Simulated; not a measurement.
Records of electronic-structure calculations.

## ThTi2O6 (C2/m) (108 atoms): geometry optimisation

The cell holds 108 atoms: 12 Th, 24 Ti and 72 O. Cell: a = 9.822 Å, b = 11.472 Å, c = 14.072 Å, α = 90.0°, β = 118.8°, γ = 90.0°. It derives from ThTi2O6 (C2/m), repeated 1×3×2. ThTi2O6, space group C2/m, structure from the Crystallography Open Database, 1 x 3 x 2 conventional cells; every coordinate displaced by a Gaussian of 0.01 A; then relaxed.

```yaml
method: Kohn-Sham DFT, PBE, norm-conserving pseudopotentials, plane waves
program: unnamed code
settings_of_one_run: cutoff 1142.88 eV, 1×1×1 k-mesh, fixed occupations, threads 4, repeats 1×1×1, PAW set nc
cost: 3 runs, 13 min in all on 4 threads of Arm Neoverse V2, shared host (the runs of this entry)
notes: One k-point samples the zone, so gaps and level spacings can miss the band edges. The levels lack spin–orbit coupling, which is large for the heavy elements here.
energy_change_in_the_relaxation: -39.69 meV/atom
r_m_s_displacement: 0.088 Å
largest_displacement: 0.188 Å
free_energy_per_atom: -1185.2997 eV/atom
density: 6.08 g/cm³
pressure: 2.8 GPa
r_m_s_force_component: 0.00891 eV/Å
spacing_of_highest_filled_and_lowest_empty_level: 3.108 eV
wall_time_of_the_3_dft_runs: 13 min
```

Relaxation lowers the energy by 39.7 meV/atom and moves atoms by 0.088 Å r.m.s.; the r.m.s. force component goes from 0.77 to 0.0089 eV/Å. By the final cutoffs no bond was broken or made. First to last step the energy falls by 4.286 eV; the largest move, 0.19 Å, is that of O64.

[Logs are printed without paths, hosts, clocks, repeated set-up lines and the standing remarks that a program may print on its own settings, such as how far it seeks lower states.]

[Hosts, paths, dates, database ids (printed as entryN), source tags and the programs' standing remarks are cut or masked in the printed files.]
